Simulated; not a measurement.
**Where Ti_i (6-fold void) puts its levels in the gap of TiO2 (Pbcn)**

Charge states of Ti_i (6-fold void) in TiO2 (Pbcn), set against the band edges. Model: a cell of 96 host atoms with 1 Ti put in.

Main program and level: unnamed code; place-levels on r2SCAN runs: charge-transition levels and formation energies with image-charge correction and potential alignment at the atomic sites; PAW set soft_1.

**1. The structure**

The cell holds 97 atoms: 33 Ti and 64 O. Cell: a = 9.092 Å, b = 11.028 Å, c = 9.789 Å, α = 90.0°, β = 90.0°, γ = 90.0°. It derives from TiO2 (space group Pbcn). Nearest the centre at fractional (0.000, 0.309, 0.375): Ti97 at 0.00 Å, O57 at 1.97 Å, O12 at 1.97 Å, O55 at 1.97 Å, O6 at 1.97 Å, O65 at 2.04 Å, O8 at 2.04 Å, Ti1 at 2.30 Å.

Known beforehand: the electronic dielectric constant, (8.12, 6.56, 7.66), and the static one, (96.87, 32.60, 88.34), computed on the host (DFPT, PBEsol, on the r2SCAN cell), and a cell off the functional's own equilibrium shifts the ionic part.

The cell's shortest repeat is 9.1 Å.

**2. The runs of each charge state**

A transition level is the Fermi level at which two charge states cost the same, so each charge needs its own total energy, at its own relaxed structure.

Random displacements of about 0.05 Å break the site symmetry at the start, so that the relaxation can reach a distorted minimum if there is one. Forces are taken at one point at (¼, ¼, ¼). The cell holds 1 electron fewer than the neutral one, with a uniform background that keeps it neutral on the whole. The electron count is odd, so at least one spin is unpaired; this run locks the moment at 1 μB.

The sampling was tested on the host first: at the k-points planned (1x1x1 shifted 0.25 0.25 0.25) its energy lies 0.000 eV an atom from the dense-mesh value, under the bound of 0.02 eV set for this test; that bounds the host's error, not the defect's.

One of the inputs; charge, spin and start change from state to state.

Contents of qp1_M1.relax/input.yaml:

```yaml
crystal:
  lattice:
    - [4.54609151, 0.0, 0.0]
    - [0.0, 5.51384227, 0.0]
    - [0.0, 0.0, 4.89463554]
  atoms:
    - { symbol: Ti, position: [0.5, 0.67581718, 0.75] }
    - { symbol: Ti, position: [0.0, 0.82418282, 0.25] }
    - { symbol: Ti, position: [0.5, 0.32418282, 0.25] }
    - { symbol: Ti, position: [0.0, 0.17581718, 0.75] }
    - { symbol: O, position: [0.72887119, 0.61816223, 0.08083418] }
    - { symbol: O, position: [0.22887119, 0.88183777, 0.91916582] }
    - { symbol: O, position: [0.77112881, 0.88183777, 0.58083418] }
    - { symbol: O, position: [0.27112881, 0.61816223, 0.41916582] }
    - { symbol: O, position: [0.72887119, 0.38183777, 0.58083418] }
    - { symbol: O, position: [0.22887119, 0.11816223, 0.41916582] }
    - { symbol: O, position: [0.77112881, 0.11816223, 0.08083418] }
    - { symbol: O, position: [0.27112881, 0.38183777, 0.91916582] }
  supercell: [2, 2, 2]
  defects: [{ interstitial: { symbol: Ti, position: [0.0, 0.308589, 0.375] } }]
total_charge: 1
basis:
  ecutwfc: 500
  xc_grid: 2
hamiltonian:
  xc: r2scan
  pseudopotentials: { kind: paw, paw: { folder: soft_1 } }
kpoints:
  mp_grid: { grid: [1, 1, 1], shift: [0.25, 0.25, 0.25] }
magnetization:
  spin_polarized: true
  initial_magnetization: 1
  spin_locking: { lock_magnetization: hard }
scf:
  occupations: { method: fixed }
  max_iter: 100
output:
  forces: true
  charged_corrections: { epsilon: [8.12, 6.56, 7.66], static_epsilon: [96.87, 32.6, 88.34] }
relax:
  f_tol: 0.02
  max_steps: 80
  random_displacement: { amplitude: 0.05, seed: 7646 }
checkpoint:
  write: "../qp1_M1.relax.run"
  compress: false
  write_wavefunctions: true
  write_every: 100000
```

The run is started by

```
dft run input.yaml --threads 32 --pin off --max-ram 56524MiB --backend cuda --events-out ev --progress --plain --runs-dir out --max-vram 78GiB
```

Defect states can disperse in a cell of this size, so the energy is taken again at a 2×2×2 shifted mesh, on the relaxed structure.

The run of this state that the levels use, under r2SCAN:

Contents of qp1_M1.point/input.yaml:

```yaml
crystal:
  checkpoint: "../qp1_M1.relax.run"
  host: checkpoint
total_charge: 1
basis:
  ecutwfc: 500
  xc_grid: 2
hamiltonian:
  xc: r2scan
  pseudopotentials: { kind: paw, paw: { folder: soft_1 } }
kpoints:
  mp_grid: { grid: [2, 2, 2], shift: [0.5, 0.5, 0.5] }
magnetization:
  spin_polarized: true
  initial_magnetization: 1
  spin_locking: { lock_magnetization: hard }
scf:
  occupations: { method: fermi_dirac, width: 0.01 }
  max_iter: 100
output:
  forces: true
  eigenvalues: true
  charged_corrections:
    epsilon: [8.12, 6.56, 7.66]
    static_epsilon: [96.87, 32.6, 88.34]
    defect_position: [0.0, 0.308589, 0.375]
  eigenstates: { localisation: true }
  populations: true
  efg: {}
checkpoint:
  read: "../qp1_M1.relax.run"
  write: "../qp1_M1.point.run"
  compress: false
  write_wavefunctions: false
  write_every: 100000
```

Relaxations under r2SCAN at one point at (¼, ¼, ¼); times on 1 × NVIDIA GB200 with 32 threads of Arm Neoverse V2, shared host:

| charge | moment (μB) | occupations | outcome | steps | largest displacement against the far atoms (Å) | time |
| --- | --- | --- | --- | --- | --- | --- |
| 0 | 0 | fixed | converged | 9 | 0.27 | 10 s |
| +1 | 1 | fixed | converged | 8 | 0.29 | 14 s |
| +2 | 0 | fixed | converged | 11 | 0.34 | 12 s |
| +3 | 1 | fixed | converged | 6 | 0.38 | 11 s |
| +4 | 0 | fixed | converged | 8 | 0.46 | 9.8 s |
| 0 | 2 | fixed | converged | 10 | 0.27 | 20 s |
| +2 | 2 | fixed | converged | 7 | 0.32 | 13 s |

Single points under r2SCAN at a 2×2×2 shifted mesh; times on 1 × NVIDIA GB200 with 32 threads of Arm Neoverse V2, shared host:

| charge | moment (μB) | occupations | outcome | time |
| --- | --- | --- | --- | --- |
| 0 | 0 | fermi-dirac | converged | 5.6 s |
| +1 | 1 | fermi-dirac | converged | 13 s |
| +2 | 0 | fermi-dirac | converged | 4.5 s |
| +3 | 1 | fermi-dirac | converged | 12 s |
| +4 | 0 | fermi-dirac | converged | 5.1 s |
| 0 | 2 | fermi-dirac | converged | 14 s |
| +2 | 2 | fermi-dirac | converged | 12 s |

Distances (Å) from Ti97 to the nearest atoms after relaxation with r2SCAN:

| charge | moment (μB) | 1. | 2. | 3. | 4. | 5. | 6. |
| --- | --- | --- | --- | --- | --- | --- | --- |
| 0 | 0 | O 1.96 | O 1.96 | O 1.99 | O 1.99 | O 1.99 | O 1.99 |
| 0 | 2 | O 1.97 | O 1.97 | O 1.98 | O 1.98 | O 2.00 | O 2.00 |
| +1 | 1 | O 1.96 | O 1.96 | O 1.98 | O 1.98 | O 1.99 | O 2.00 |
| +2 | 0 | O 1.95 | O 1.96 | O 1.96 | O 1.97 | O 1.98 | O 1.99 |
| +2 | 2 | O 1.93 | O 1.93 | O 1.98 | O 1.98 | O 1.99 | O 1.99 |
| +3 | 1 | O 1.93 | O 1.94 | O 1.95 | O 1.95 | O 1.96 | O 1.97 |
| +4 | 0 | O 1.87 | O 1.88 | O 1.94 | O 1.94 | O 1.95 | O 1.95 |

**3. place-levels, r2SCAN**

A charged cell interacts with its images and the background, and its potential has another zero than the host's. place-levels removes the first by a point-charge model, screened by the static dielectric constant since the ions have relaxed around the charge, and the second by comparing potentials at atoms far from the defect.

The host is a run of the defect-free crystal in the same cutoffs, grids and k-points, so that basis and sampling errors cancel in part in the differences. Its band edges come from a run of the primitive cell that searches the zone for them. The host is run in a cell of 24 atoms on a matching mesh. Chemical potentials are energies per atom of Ti (hcp), run with the same functional and cutoff.

Contents of levels.point.yaml:

```yaml
host:
  run: host.point.run
  levels_from: { run: edges.point.run }
states: [q0.point.run, qp1_M1.point.run, qp2.point.run, qp3_M1.point.run, qp4.point.run, q0_M2.point.run, qp2_M2.point.run]
geometry_from:
  q0.point.run: q0.relax.run
  qp1_M1.point.run: qp1_M1.relax.run
  qp2.point.run: qp2.relax.run
  qp3_M1.point.run: qp3_M1.relax.run
  qp4.point.run: qp4.relax.run
  q0_M2.point.run: q0_M2.relax.run
  qp2_M2.point.run: qp2_M2.relax.run
  host.point.run: host.relax.run
chemical_potentials:
  Ti:
    energy: -2504.373567
    dataset: <sha256 of the dataset>
epsilon: [8.12, 6.56, 7.66]
static_epsilon: [96.87, 32.6, 88.34]
vertical:
  - { from: qp1_M1.point.run, to: qp1_M1.point_neutral.run }
  - { from: qp2.point.run, to: qp2.point_neutral.run }
  - { from: qp3_M1.point.run, to: qp3_M1.point_neutral.run }
  - { from: qp4.point.run, to: qp4.point_neutral.run }
  - { from: qp2_M2.point.run, to: qp2_M2.point_neutral.run }
```

The run is started by

```
dft place-levels levels.point.yaml -- --threads 32 --pin off --max-ram 56524MiB --backend cuda --max-vram 78GiB
```

Numbers of over 12 decimals in the logs are rounded to 6 here.

What it wrote:

```text
[... repeated set-up lines and file paths are left out, and long positions are rounded to six places ...]
(+4/+3) 2.616 eV above the valence edge, 0.431 eV under the conduction edge
(+3/+2) 2.694 eV above the valence edge, 0.352 eV under the conduction edge
(+2/+1) 2.930 eV above the valence edge, 0.116 eV under the conduction edge
(+1/0) 3.091 eV above the valence edge, in the conduction band
formation energy of charge +4: -12.294 eV with the Fermi level at the valence edge
formation energy of charge +3: -9.678 eV with the Fermi level at the valence edge
formation energy of charge +2: -6.984 eV with the Fermi level at the valence edge
formation energy of charge +1: -4.054 eV with the Fermi level at the valence edge
formation energy of charge 0: -0.963 eV with the Fermi level at the valence edge
vertical +1 to 0: no energy, since no alignment is typed
  the change from vertical[0].from (qp1_M1.point.run) to vertical[0].to (qp1_M1.point_neutral.run): by its potential at epsilon [8.12, 6.56, 7.66] it stands at 0.001 0.350 0.370, with an rms radius of about 6.3 Å (3.1 4.3 3.4 Å across the planes of the cell's [...]
vertical +2 to 0: no energy, since no alignment is typed
  the change from vertical[1].from (qp2.point.run) to vertical[1].to (qp2.point_neutral.run): by its potential at epsilon [8.12, 6.56, 7.66] it stands at 0.001 0.178 0.375, with an rms radius of about 6.2 Å (3.0 4.3 3.3 Å across the planes of the cell's [...]
vertical +3 to 0: no energy, since no alignment is typed
  the change from vertical[2].from (qp3_M1.point.run) to vertical[2].to (qp3_M1.point_neutral.run): by its potential at epsilon [8.12, 6.56, 7.66] it stands at 1.000 0.275 0.375, with an rms radius of about 5.7 Å (3.0 3.7 3.1 Å across the planes of the cell's [...]
vertical +4 to 0: no energy, since no alignment is typed
  the change from vertical[3].from (qp4.point.run) to vertical[3].to (qp4.point_neutral.run): by its potential at epsilon [8.12, 6.56, 7.66] it stands at 1.000 0.269 0.375, with an rms radius of about 5.5 Å (2.9 3.6 3.1 Å across the planes of the cell's [...]
vertical +2 to 0: no energy, since no alignment is typed
  the change from vertical[4].from (qp2_M2.point.run) to vertical[4].to (qp2_M2.point_neutral.run): by its potential at epsilon [8.12, 6.56, 7.66] it stands at 0.001 0.319 0.375, with an rms radius of about 5.5 Å (3.1 3.5 3.0 Å across the planes of the cell's [...]
  edges by r2scan of host.levels_from (edges.point.run), its mesh sampled to repeats of 27.28 Å (the valence edge +0.137 eV and the conduction edge -0.074 eV from those of the host's own run), gap 3.046 eV; the host is sampled to repeats of 26.72 Å
  the defect's cells are sampled to repeats of 26.72 Å, like sampling
  charge +4: -119232.9056 eV with its correction of +1.184 eV, at epsilon [96.87, 32.6, 88.34], aligned at sites: +0.1944 eV, mean over 56 atomic sites at or beyond 4.55 Å from the defect at [0.0000, 0.3086, 0.3750], with +0.000000 for the charge's moments [...]
[...]
vertical[1].to (qp2.point_neutral.run): levels filled in part (TS 0.023 eV): its energy is of no whole electron's
  of vertical[1].to (qp2.point_neutral.run): its displacements don't fall off away from the defect: farther atoms stand 0.02 Å off the host's places. [...]
  of vertical[2].from (qp3_M1.point.run): its displacements don't fall off away from the defect: farther atoms stand 0.022 Å off the host's places. [...]
  vertical[2].to (qp3_M1.point_neutral.run): levels filled in part (TS 0.022 eV): its energy is of no whole electron's
  of vertical[2].to (qp3_M1.point_neutral.run): its displacements don't fall off away from the defect: farther atoms stand 0.022 Å off the host's places. [...]
  of vertical[3].from (qp4.point.run): its displacements don't fall off away from the defect: farther atoms stand 0.027 Å off the host's places. [...]
```

Wall time 0.81 s (32 threads of Arm Neoverse V2, shared host).

Under r2SCAN the gap is 3.05 eV, (+4/+3) 2.62, (+3/+2) 2.69, (+2/+1) 2.93, (+1/0) 3.09 (outside the gap) eV.

Levels between the charges placed, in eV above the valence top:

|  | gap (eV) | (+4/+3) | (+3/+2) | (+2/+1) | (+1/0) |
| --- | --- | --- | --- | --- | --- |
| r2SCAN | 3.05 | 2.62 | 2.69 | 2.93 | 3.09 |

Corrections by state:

| charge | moment (μB) | image terms and alignment (eV) | band filling (eV) | ε used | over the lowest of its charge, as the program ranks them, band filling apart (eV) |
| --- | --- | --- | --- | --- | --- |
| +4 | 0.0 | 1.184 | - | principal values (32.60, 88.34, 96.87) | 0.000 |
| +3 | 1.0 | 0.915 | - | principal values (32.60, 88.34, 96.87) | 0.000 |
| +2 | 0.0 | 0.629 | - | principal values (32.60, 88.34, 96.87) | 0.000 |
| +1 | 1.0 | 0.327 | - | principal values (32.60, 88.34, 96.87) | 0.000 |
| 0 | 2.0 | 0.000 | - | - | 0.000 |
| +2 | 2.0 | 0.635 | - | principal values (32.60, 88.34, 96.87) | 0.145 |
| 0 | 0.0 | 0.000 | - | - | 0.078 |

The charged structures listed were also run neutral, and place-levels reads from each pair, by the potential or the spins, how wide the charge is by which they differ; that can be the carrier of either run.

| charge | rms radius (Å) | spread where it is widest against the cell (Å) | wide from (Å) | reading |
| --- | --- | --- | --- | --- |
| +4 | 5.5 | 3.59 | 1.91 | wide |
| +3 | 5.7 | 3.73 | 1.91 | wide |
| +2 | 6.2 | 4.29 | 1.91 | wide |
| +1 | 6.3 | 4.26 | 1.91 | wide |

The neutral runs of these pairs need not share the spin of the lowest neutral state, and very wide values only mean spread over the cell.

From the program's caveats on the states, each cut to its opening words:

- charge +4: it parts from the run at its places by a charge that spreads by about 3.6 Å along one vector (1.9 Å or more is wide), by its potential at epsilon [8.12, 6.56, [...]
- charge +4: its displacements don't fall off away from the defect: farther atoms stand 0.027 Å off the host's places
- charge +3 (1 μB): it parts from the run at its places by a charge that spreads by about 3.7 Å along one vector (1.9 Å or more is wide), by its potential at epsilon [8.12, 6.56, [...]
- charge +3 (1 μB): its displacements don't fall off away from the defect: farther atoms stand 0.022 Å off the host's places
- charge +3 (1 μB), +1 (1 μB), 0 (2 μB), +2 (2 μB): flagged: stability check not made
- charge +2, +1 (1 μB): it parts from the run at its places by a charge that spreads by about 4.3 Å along one vector (1.9 Å or more is wide), by its potential at epsilon [8.12, 6.56, [...]
- charge +2: its displacements don't fall off away from the defect: farther atoms stand 0.02 Å off the host's places
- charge +1 (1 μB), 0: its displacements don't fall off away from the defect: farther atoms stand 0.017 Å off the host's places
- charge 0 (2 μB): its displacements don't fall off away from the defect: farther atoms stand 0.015 Å off the host's places
- charge +2 (2 μB): it parts from the run at its places by a charge that spreads by about 3.1 Å along one vector (1.6 Å or more is wide), by its potential at epsilon [8.12, 6.56, [...]
- charge +2 (2 μB): its displacements don't fall off away from the defect: farther atoms stand 0.019 Å off the host's places

Chemical potentials of the elements' reference phases, run alike. Formation energy by charge state (elemental references; gap 3.05 eV):

| charge | at valence top (eV) | at conduction bottom (eV) | correction included (eV) |
| --- | --- | --- | --- |
| +4 | -12.29 | -0.11 | 1.18 |
| +3 | -9.68 | -0.54 | 0.92 |
| +2 | -6.98 | -0.89 | 0.63 |
| +1 | -4.05 | -1.01 | 0.33 |
| 0 | -0.96 | -0.96 | 0.00 |

(Fermi level (eV), lowest formation energy (eV)): (0.00, -12.29), (0.28, -11.19), (0.55, -10.08), (0.83, -8.97), (1.11, -7.87), (1.38, -6.76), (1.66, -5.64), (1.94, -4.54), (2.22, -3.43), (2.49, -2.32), (2.77, -1.45), (3.05, -1.01)

[end of part 1 of 2]

[Logs are printed without paths, hosts, clocks, repeated set-up lines and the standing remarks that a program may print on its own settings, such as how far it seeks lower states.]

[Hosts, paths, dates, database ids (printed as entryN), source tags and the programs' standing remarks are cut or masked in the printed files.]

[Where a table of states has a column of steps, it counts the stored structures, which are thinned; the runs took as many ionic steps or more.]

[A defect's name tells the site on which it was built; relaxed atoms can leave that site.]

[For some hosts the program warned that the k-mesh of the response run may be too coarse for force constants and the static dielectric constant; such warnings are not shown here.]
